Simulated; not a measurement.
## Charge state −1 of H_i (10-fold void) in C (Fd-3m)

One charge state (−1) of a hydrogen interstitial in C (Fd-3m), run in a cell of 128 host atoms with 1 H put in.

Main program and level: unnamed code; plane-wave PAW DFT, PBEsol; relaxation and single points of a defect supercell at fixed charge in a uniform background.

## Step 1: Set-up

The cell holds 129 atoms: 128 C and 1 H. Cell: a = 10.052 Å, b = 10.052 Å, c = 10.052 Å, α = 60.0°, β = 60.0°, γ = 60.0°. It derives from C (space group Fd-3m). Nearest the centre at fractional (0.188, 0.688, 0.688): H129 at 0.00 Å, C61 at 1.54 Å, C55 at 1.54 Å, C31 at 1.54 Å, C63 at 1.54 Å, C54 at 1.78 Å, C56 at 1.78 Å, C62 at 1.78 Å. The cell carries charge −1.

Known beforehand: the electronic dielectric constant, 5.87, and the static one, 5.87, computed on the host (DFPT, PBEsol).

The cell's shortest repeat is 10.1 Å.

## Step 2: Relaxation, PBEsol

Random displacements of about 0.05 Å break the site symmetry at the start, so that the relaxation can reach a distorted minimum if there is one. Forces are taken at one point at (¼, ¼, ¼). The cell holds 1 electron more than the neutral one, with a uniform background that keeps it neutral on the whole.

Contents of qm1.relax/input.yaml:

```yaml
crystal:
  lattice:
    - [0.0, 7.10752372, 7.10752372]
    - [7.10752372, 0.0, 7.10752372]
    - [7.10752372, 7.10752372, 0.0]
  atoms:
    - { symbol: C, position: [0.0, 0.0, 0.0] }
    - { symbol: C, position: [0.0625, 0.0625, 0.0625] }
[... 2 atom lines left out ...]
    - { symbol: C, position: [0.0, 0.0, 0.5] }
    - { symbol: C, position: [0.0625, 0.0625, 0.5625] }
    - { symbol: C, position: [0.0, 0.0, 0.75] }
[... 9 atom lines left out ...]
    - { symbol: C, position: [0.0, 0.5, 0.0] }
    - { symbol: C, position: [0.0625, 0.5625, 0.0625] }
[... 3 atom lines left out ...]
    - { symbol: C, position: [0.0625, 0.5625, 0.5625] }
    - { symbol: C, position: [0.0, 0.5, 0.75] }
    - { symbol: C, position: [0.0625, 0.5625, 0.8125] }
    - { symbol: C, position: [0.0, 0.75, 0.0] }
[... 3 atom lines left out ...]
    - { symbol: C, position: [0.0, 0.75, 0.5] }
    - { symbol: C, position: [0.0625, 0.8125, 0.5625] }
    - { symbol: C, position: [0.0, 0.75, 0.75] }
    - { symbol: C, position: [0.0625, 0.8125, 0.8125] }
[... 2 atom lines left out ...]
    - { symbol: C, position: [0.25, 0.0, 0.25] }
[... 1 atom line left out ...]
    - { symbol: C, position: [0.25, 0.0, 0.5] }
[... 1 atom line left out ...]
    - { symbol: C, position: [0.25, 0.0, 0.75] }
[... 1 atom line left out ...]
    - { symbol: C, position: [0.25, 0.25, 0.0] }
[... 5 atom lines left out ...]
    - { symbol: C, position: [0.25, 0.25, 0.75] }
    - { symbol: C, position: [0.3125, 0.3125, 0.8125] }
    - { symbol: C, position: [0.25, 0.5, 0.0] }
[... 3 atom lines left out ...]
    - { symbol: C, position: [0.25, 0.5, 0.5] }
    - { symbol: C, position: [0.3125, 0.5625, 0.5625] }
    - { symbol: C, position: [0.25, 0.5, 0.75] }
    - { symbol: C, position: [0.3125, 0.5625, 0.8125] }
    - { symbol: C, position: [0.25, 0.75, 0.0] }
[... 1 atom line left out ...]
    - { symbol: C, position: [0.25, 0.75, 0.25] }
    - { symbol: C, position: [0.3125, 0.8125, 0.3125] }
    - { symbol: C, position: [0.25, 0.75, 0.5] }
    - { symbol: C, position: [0.3125, 0.8125, 0.5625] }
    - { symbol: C, position: [0.25, 0.75, 0.75] }
    - { symbol: C, position: [0.3125, 0.8125, 0.8125] }
[... 14 atom lines left out ...]
    - { symbol: C, position: [0.5, 0.25, 0.75] }
[... 5 atom lines left out ...]
    - { symbol: C, position: [0.5, 0.5, 0.5] }
    - { symbol: C, position: [0.5625, 0.5625, 0.5625] }
    - { symbol: C, position: [0.5, 0.5, 0.75] }
[... 3 atom lines left out ...]
    - { symbol: C, position: [0.5, 0.75, 0.25] }
[... 1 atom line left out ...]
    - { symbol: C, position: [0.5, 0.75, 0.5] }
[... 1 atom line left out ...]
    - { symbol: C, position: [0.5, 0.75, 0.75] }
[... 6 atom lines left out ...]
    - { symbol: C, position: [0.8125, 0.0625, 0.5625] }
    - { symbol: C, position: [0.75, 0.0, 0.75] }
[... 10 atom lines left out ...]
    - { symbol: C, position: [0.8125, 0.5625, 0.0625] }
[... 6 atom lines left out ...]
    - { symbol: C, position: [0.75, 0.75, 0.0] }
[... 5 atom lines left out ...]
    - { symbol: C, position: [0.75, 0.75, 0.75] }
    - { symbol: C, position: [0.8125, 0.8125, 0.8125] }
    - { symbol: H, position: [0.1875, 0.6875, 0.6875] }
  host:
    repeats: [4, 4, 4]
    atoms:
      - { symbol: C, position: [0.0, 0.0, 0.0] }
      - { symbol: C, position: [0.25, 0.25, 0.25] }
total_charge: -1
basis:
  ecutwfc: 420
  xc_grid: 2
hamiltonian:
  xc: pbesol
  pseudopotentials: { kind: paw, paw: { folder: soft_1 }, xc_functional: pbe }
kpoints:
  mp_grid: { grid: [1, 1, 1], shift: [0.25, 0.25, 0.25] }
scf:
  occupations: { method: fixed }
  max_iter: 100
output:
  forces: true
  charged_corrections:
    epsilon: 5.87
    static_epsilon: 5.87
    defect_position: [0.1875, 0.6875, 0.6875]
relax:
  f_tol: 0.02
  max_steps: 80
  random_displacement: { amplitude: 0.05, seed: 17 }
checkpoint:
  write: "../qm1.relax.run"
  compress: false
  write_wavefunctions: true
  write_every: 100000
```

The run is started by

```
> dft run input.yaml --threads 4 --pin off --max-ram 7536MiB --backend cpu --events-out ev --progress --plain --runs-dir out
```

Numbers of over 12 decimals in the logs are rounded to 6 here.

The program printed:

```text
[... repeated set-up lines and file paths are left out, and long positions are rounded to six places ...]
Engine: dft, aarch64-unknown-linux-gnu
Pseudopotentials: kind: paw
Pseudopotential: C, paw, valence charge 4, recommended cutoff 420 eV (normal), soft_1/C.paw
Pseudopotential: H, paw, valence charge 1, recommended cutoff 420 eV (normal), soft_1/H.paw
Functional definition: PBEsol
  exchange = pbesol_x
  correlation = pbesol_c
Crystal: 129 atoms, lattice volume = 718.100 Å³
Basis set: ecut = 420 eV, 14163 PW (Γ), exchange–correlation on 144×144×144 points (8 copies of the dense FFT grid, shifted against one another)
Bands: 386, of which v1, the nominal top of the filled ones, is band 257 counted from 1 (256 counted from 0)
Symmetry: 1 space group operations
k-points: 1
Non-local potential: C, projectors of the file, l = 0: 2, l = 1: 2, l = 2: 1
Non-local potential: H, projectors of the file, l = 0: 2, l = 1: 1
PAW form: soft (Blöchl's): semilocal exchange-correlation on the pseudo side does not see the compensation charge
PAW frozen core: C, regenerated for the run's functional, and the local potential with it (the file was generated under x = pbe(κ = 0.804, μ = 0.219515), c = pbe(β = 0.066725))
PAW one-centre angular grid: C, 110 points (default); XC on 64 Gauss nodes
PAW one-centre angular grid: H, 110 points (default); XC on 64 Gauss nodes
Initial density: superposition of atomic densities (chi_scale 0.1, normalization cell, long waves kept (reshape's long-wave potential 0.04 eV rms))
Initial wavefunctions: pseudopotential atomic-orbital guess
Functional: x = pbesol(κ = 0.804, μ = 0.123457), c = pbesol(β = 0.046)
SCF iter   1: F=—  HF=-31593.590773 eV  |F-HF|=—  |Δ(HF+E_count)|=         —  Δρ=1.40e-1  dr2=1.00e2  ethr=3.10e-3  ⟨swp⟩=4.0  Hψ=1311  notcnv=0  defer=120
preconditioner: auto → Resta (q_TF=auto, 2.580 Å⁻¹)  ε∞=4.3  [insulator: Δε(μ)=2.115 eV  Ē_g=17.257 eV  n_scr=180 (ndim 8)  ℏωp=31.4 eV  f_vac=0.000  ε∞_Penn≈4.3]
SCF iter   2: F=—  HF=-31566.593447 eV  |F-HF|=—  |Δ(HF+E_count)|=    2.70e1  Δρ=7.60e-2  dr2=2.99e1  ethr=3.10e-3  ⟨swp⟩=2.0  Hψ=660  notcnv=0  defer=120
SCF iter   3: F=—  HF=-31555.119808 eV  |F-HF|=—  |Δ(HF+E_count)|=    1.15e1  Δρ=6.60e-3  dr2=1.73e-1  ethr=3.10e-3  ⟨swp⟩=2.0  Hψ=532  notcnv=0  defer=120
SCF iter   4: F=—  HF=-31555.208705 eV  |F-HF|=—  |Δ(HF+E_count)|=   8.89e-2  Δρ=2.17e-3  dr2=2.34e-2  ethr=3.37e-5  ⟨swp⟩=4.0  Hψ=528  notcnv=0  defer=127
SCF iter   5: F=—  HF=-31555.218483 eV  |F-HF|=—  |Δ(HF+E_count)|=   9.78e-3  Δρ=3.45e-4  dr2=9.62e-4  ethr=4.55e-6  ⟨swp⟩=3.0  Hψ=698  notcnv=0  defer=127
SCF iter   6: F=—  HF=-31555.217843 eV  |F-HF|=—  |Δ(HF+E_count)|=   6.40e-4  Δρ=8.55e-5  dr2=3.60e-5  ethr=1.87e-7  ⟨swp⟩=3.0  Hψ=482  notcnv=0  defer=127
SCF iter   7: F=-31555.217852 eV  HF=-31555.217852 eV  |F-HF|=3.06e-7  |Δ(HF+E_count)|=   8.81e-6  Δρ=1.96e-5  dr2=1.75e-6  ethr=1.95e-9  ⟨swp⟩=4.0  Hψ=949  notcnv=0
SCF 1 converged in 7 iterations: F = -31555.217852 eV  dr2 = 1.75e-6
  greatest PAW one-centre occupation: 0.658 electrons in one spin orbital (limit 2), on the C atom at site 55 (counted from 0), in its partial waves of l = 0
relax step   1: F+E_penalty+E_count = -31555.21785173 eV  Δ(F+E_penalty+E_count) = +0.000e0 eV  max|allowed force component| = 3.476e0 eV/Å  Δτ_max = 0.0000 Å  (7 SCF iters, dr2 threshold 1.00e-5 eV, accepted)
[... the SCF cycles and remarks between the steps are left out from here to the last step ...]
relax step   2: F+E_penalty+E_count = -31561.20676091 eV  Δ(F+E_penalty+E_count) = -5.989e0 eV  max|allowed force component| = 1.906e0 eV/Å  Δτ_max = 0.0660 Å  (5 SCF iters, dr2 threshold 1.00e-4 eV, accepted)
relax step   3: F+E_penalty+E_count = -31562.49880677 eV  Δ(F+E_penalty+E_count) = -1.292e0 eV  max|allowed force component| = 2.949e-1 eV/Å  Δτ_max = 0.0345 Å  (5 SCF iters, dr2 threshold 1.00e-4 eV, accepted)
relax step   4: F+E_penalty+E_count = -31562.53350950 eV  Δ(F+E_penalty+E_count) = -3.470e-2 eV  max|allowed force component| = 1.241e-1 eV/Å  Δτ_max = 0.0085 Å  (4 SCF iters, dr2 threshold 5.43e-6 eV, accepted)
relax step   5: F+E_penalty+E_count = -31562.53530906 eV  Δ(F+E_penalty+E_count) = -1.800e-3 eV  max|allowed force component| = 8.045e-2 eV/Å  Δτ_max = 0.0038 Å  (4 SCF iters, dr2 threshold 9.62e-7 eV, accepted)
relax step   6: F+E_penalty+E_count = -31562.53692320 eV  Δ(F+E_penalty+E_count) = -1.614e-3 eV  max|allowed force component| = 6.526e-2 eV/Å  Δτ_max = 0.0095 Å  (4 SCF iters, dr2 threshold 1.15e-6 eV, accepted)
relax step   7: F+E_penalty+E_count = -31562.53833964 eV  Δ(F+E_penalty+E_count) = -1.416e-3 eV  max|allowed force component| = 3.632e-2 eV/Å  Δτ_max = 0.0106 Å  (4 SCF iters, dr2 threshold 1.79e-6 eV, accepted)
relax step   8: F+E_penalty+E_count = -31562.53863481 eV  Δ(F+E_penalty+E_count) = -2.952e-4 eV  max|allowed force component| = 1.264e-2 eV/Å  Δτ_max = 0.0046 Å  (4 SCF iters, dr2 threshold 4.09e-7 eV, accepted)
iter 1 solved again at ethr=2.57e-11 eV; its pass at ethr=3.10e-3 eV (dr2=1.32e-7 eV) is discarded
SCF iter   1: F=—  HF=-31562.538625 eV  |F-HF|=—  |Δ(HF+E_count)|=         —  Δρ=5.06e-6  dr2=1.32e-7  ethr=2.57e-11  ⟨swp⟩=1.0  Hψ=864  notcnv=0  defer=120
SCF iter   2: F=-31562.538635 eV  HF=-31562.538635 eV  |F-HF|=8.20e-9  |Δ(HF+E_count)|=   9.57e-6  Δρ=2.87e-6  dr2=4.17e-8  ethr=1.95e-11  ⟨swp⟩=2.0  Hψ=913  notcnv=0
SCF 9 converged in 2 iterations: F = -31562.538635 eV  dr2 = 4.17e-8
relax step   9: F+E_penalty+E_count = -31562.53863483 eV  Δ(F+E_penalty+E_count) = -2.193e-8 eV  max|allowed force component| = 1.264e-2 eV/Å  Δτ_max = 0.0000 Å  (2 SCF iters, accepted)
NSCF: frozen V_eff on 1 k-points
the band table was solved once a step of the walk had ended and its energy, with any forces and stress, was formed, with the checks that follow a solve (1868 applications of the Hamiltonian). They found nothing against the state; [...]
SCF converged after 2 iterations
Free energy (F): -31562.538635 eV
Harris-Foulkes:  -31562.538635 eV  (|F-HF|=8.20e-9)
Internal energy: -31562.538635 eV  (E = F + TS)
E sigma→0 (E₀):  -31562.538635 eV
Fermi energy:    16.491029 eV
--- Per-component energies (eV) ---
  E_band       = 2318.537941
  E_kinetic    = 11588.869009
  E_local      = -6975.970311  (includes V_loc(G=0)·N_el)
  E_nonlocal   = 2946.442735
  E_hartree    = 1662.701552
  E_xc         = -6101.965694
  E_vxc        = -7561.609455  (∫ρ·V_xc dr)
  E_paw        = -12302.086116  (= ΣΔE_a)
  E_vpaw       = -1004.598590  (= ΣTr[D̂ρ^β])
  E_aug_tail   = 0.001474  (compensation charges beyond the density's cutoff)
  E_ewald      = -22383.232146
  E_core_change = 2.700862  (= ΣΔE_core)
  E_smearing   = -0.000000  (= −TS)
  E_closure    = 0.000000  (closes the sum)
  E_deformation_potential = -21.851357  (in the stress; not in F)
  Σ components = -31562.538635   (vs F -31562.538635, Δ=0.00e0)
--- Forces (eV/Å), atoms counted from 1 ---
  atom   1  C      0.00086634     0.00019472    -0.00015662
  atom   2  C      0.00178326    -0.00044768     0.00177011
  [... 27 atoms left out ...]
  atom  30  C      0.00105991    -0.00276318    -0.00010503
  atom  31  C      0.00868465    -0.00092394    -0.01263704
  atom  32  C     -0.00215809     0.00610993    -0.00417841
  [... 21 atoms left out ...]
  atom  54  C     -0.00481695     0.00093579    -0.00068446
  atom  55  C      0.00355188     0.00535676    -0.00748750
  atom  56  C      0.00390237     0.00036917    -0.00246353
  [... 4 atoms left out ...]
  atom  61  C     -0.00050390     0.00185211    -0.00290727
  atom  62  C     -0.00045223     0.00421499     0.00594241
  atom  63  C      0.00098618     0.00210883    -0.00612545
  [... 65 atoms left out ...]
  atom 129  H      0.00041089     0.01185402    -0.00706456
  max |Σ_I F_I| component: 6.51e-5 eV/Å
--- Charged-cell corrections in eV (Makov–Payne, q = -1.000 e, ε = 5.870) ---
  F (periodic)     = -31562.538635  (uncorrected; the corrections below are reported, never added to it)
  E_corr1          = +0.395605  (monopole, q²α_M/2εL)
  F Makov-Payne    = -31562.143030  (F + E_corr1; no measured alignment; for a localised charge, not one spread in a band: unchecked)
  no potential alignment in this run, which stands beside a crystal: run the host's input off dft write-host-input, and read the two finished runs by dft place-levels (neither reads a slab, a wire or a sheet, whose cell leaves a vacuum)
--- Band table (eV) ---
  k-point 0: bands = ["-8.0611", "-7.1895", "-6.6429", "-6.6049", [... 378 left out ...] "24.5190", "24.5236", "24.5240", "24.5289"]
--- Relaxed structure (9 steps of the walk, 9 accepted, 0 SCFs on fresh bases) ---
  F+E_penalty+E_count = -31562.53863483 eV   max|allowed force component| = 1.264e-2 eV/Å
  atoms:
    - { symbol: C, position: [0.000130, 0.000245, -0.000389] }
    - { symbol: C, position: [0.062559, 0.062830, 0.062210] }
    [... 27 atoms left out ...]
    - { symbol: C, position: [0.060807, 0.814936, 0.560261] }
    - { symbol: C, position: [0.004879, 0.748699, 0.748013] }
    - { symbol: C, position: [0.060867, 0.814675, 0.813996] }
    [... 21 atoms left out ...]
    - { symbol: C, position: [0.314657, 0.561028, 0.560360] }
    - { symbol: C, position: [0.248629, 0.504639, 0.748171] }
    - { symbol: C, position: [0.314397, 0.561079, 0.813972] }
    [... 4 atoms left out ...]
    - { symbol: C, position: [0.248629, 0.748865, 0.503941] }
    - { symbol: C, position: [0.314381, 0.814629, 0.560429] }
    - { symbol: C, position: [0.249366, 0.749596, 0.748920] }
    [... 65 atoms left out ...]
    - { symbol: H, position: [0.186334, 0.687029, 0.686207] }
```

Run time: 1.9 min. Hardware: 4 threads of Arm Neoverse V1, shared host; peak memory 1.9 GiB; 6.9 min of CPU time.

Relaxation path:

```csv
step,energy less that of the first step (eV),largest force component (eV/Å)
1,0.0000,3.4758
2,-5.9889,1.9064
3,-7.2810,0.2949
4,-7.3157,0.1241
5,-7.3175,0.0805
6,-7.3191,0.0653
7,-7.3205,0.0363
8,-7.3208,0.0126
9,-7.3208,0.0126
```

The atoms that moved most (Å, from the sites as typed, ahead of the random displacement, the mean shift of all atoms taken out):

```csv
atom,dx,dy,dz,length
C31,-0.023,0.023,0.023,0.040
C55,0.020,-0.021,0.021,0.036
C61,0.020,0.020,-0.020,0.035
C128,0.020,-0.014,-0.013,0.028
C48,-0.013,0.020,-0.013,0.027
C60,-0.013,-0.013,0.020,0.027
C32,0.027,0.001,0.001,0.027
C30,0.002,-0.026,0.003,0.026
```

The largest force component ends at 0.0126 eV/Å, within the tolerance of 0.02 eV/Å. The energy fell by 7.32 eV, counted from the randomly displaced start.

Neighbours of H129 at the end:

```csv
atom,distance (Å)
C31,1.489
C61,1.496
C55,1.497
C63,1.545
C30,1.787
C24,1.789
C54,1.790
C32,1.816
C62,1.817
C56,1.818
```

(Continued in part 2 of 2.)

[Logs are printed without paths, hosts, clocks, repeated set-up lines and the standing remarks that a program may print on its own settings, such as how far it seeks lower states.]

[Hosts, paths, dates, database ids (printed as entryN), source tags and the programs' standing remarks are cut or masked in the printed files.]

[A defect's name tells the site on which it was built; relaxed atoms can leave that site.]

[For some hosts the program warned that the k-mesh of the response run may be too coarse for force constants and the static dielectric constant; such warnings are not shown here.]
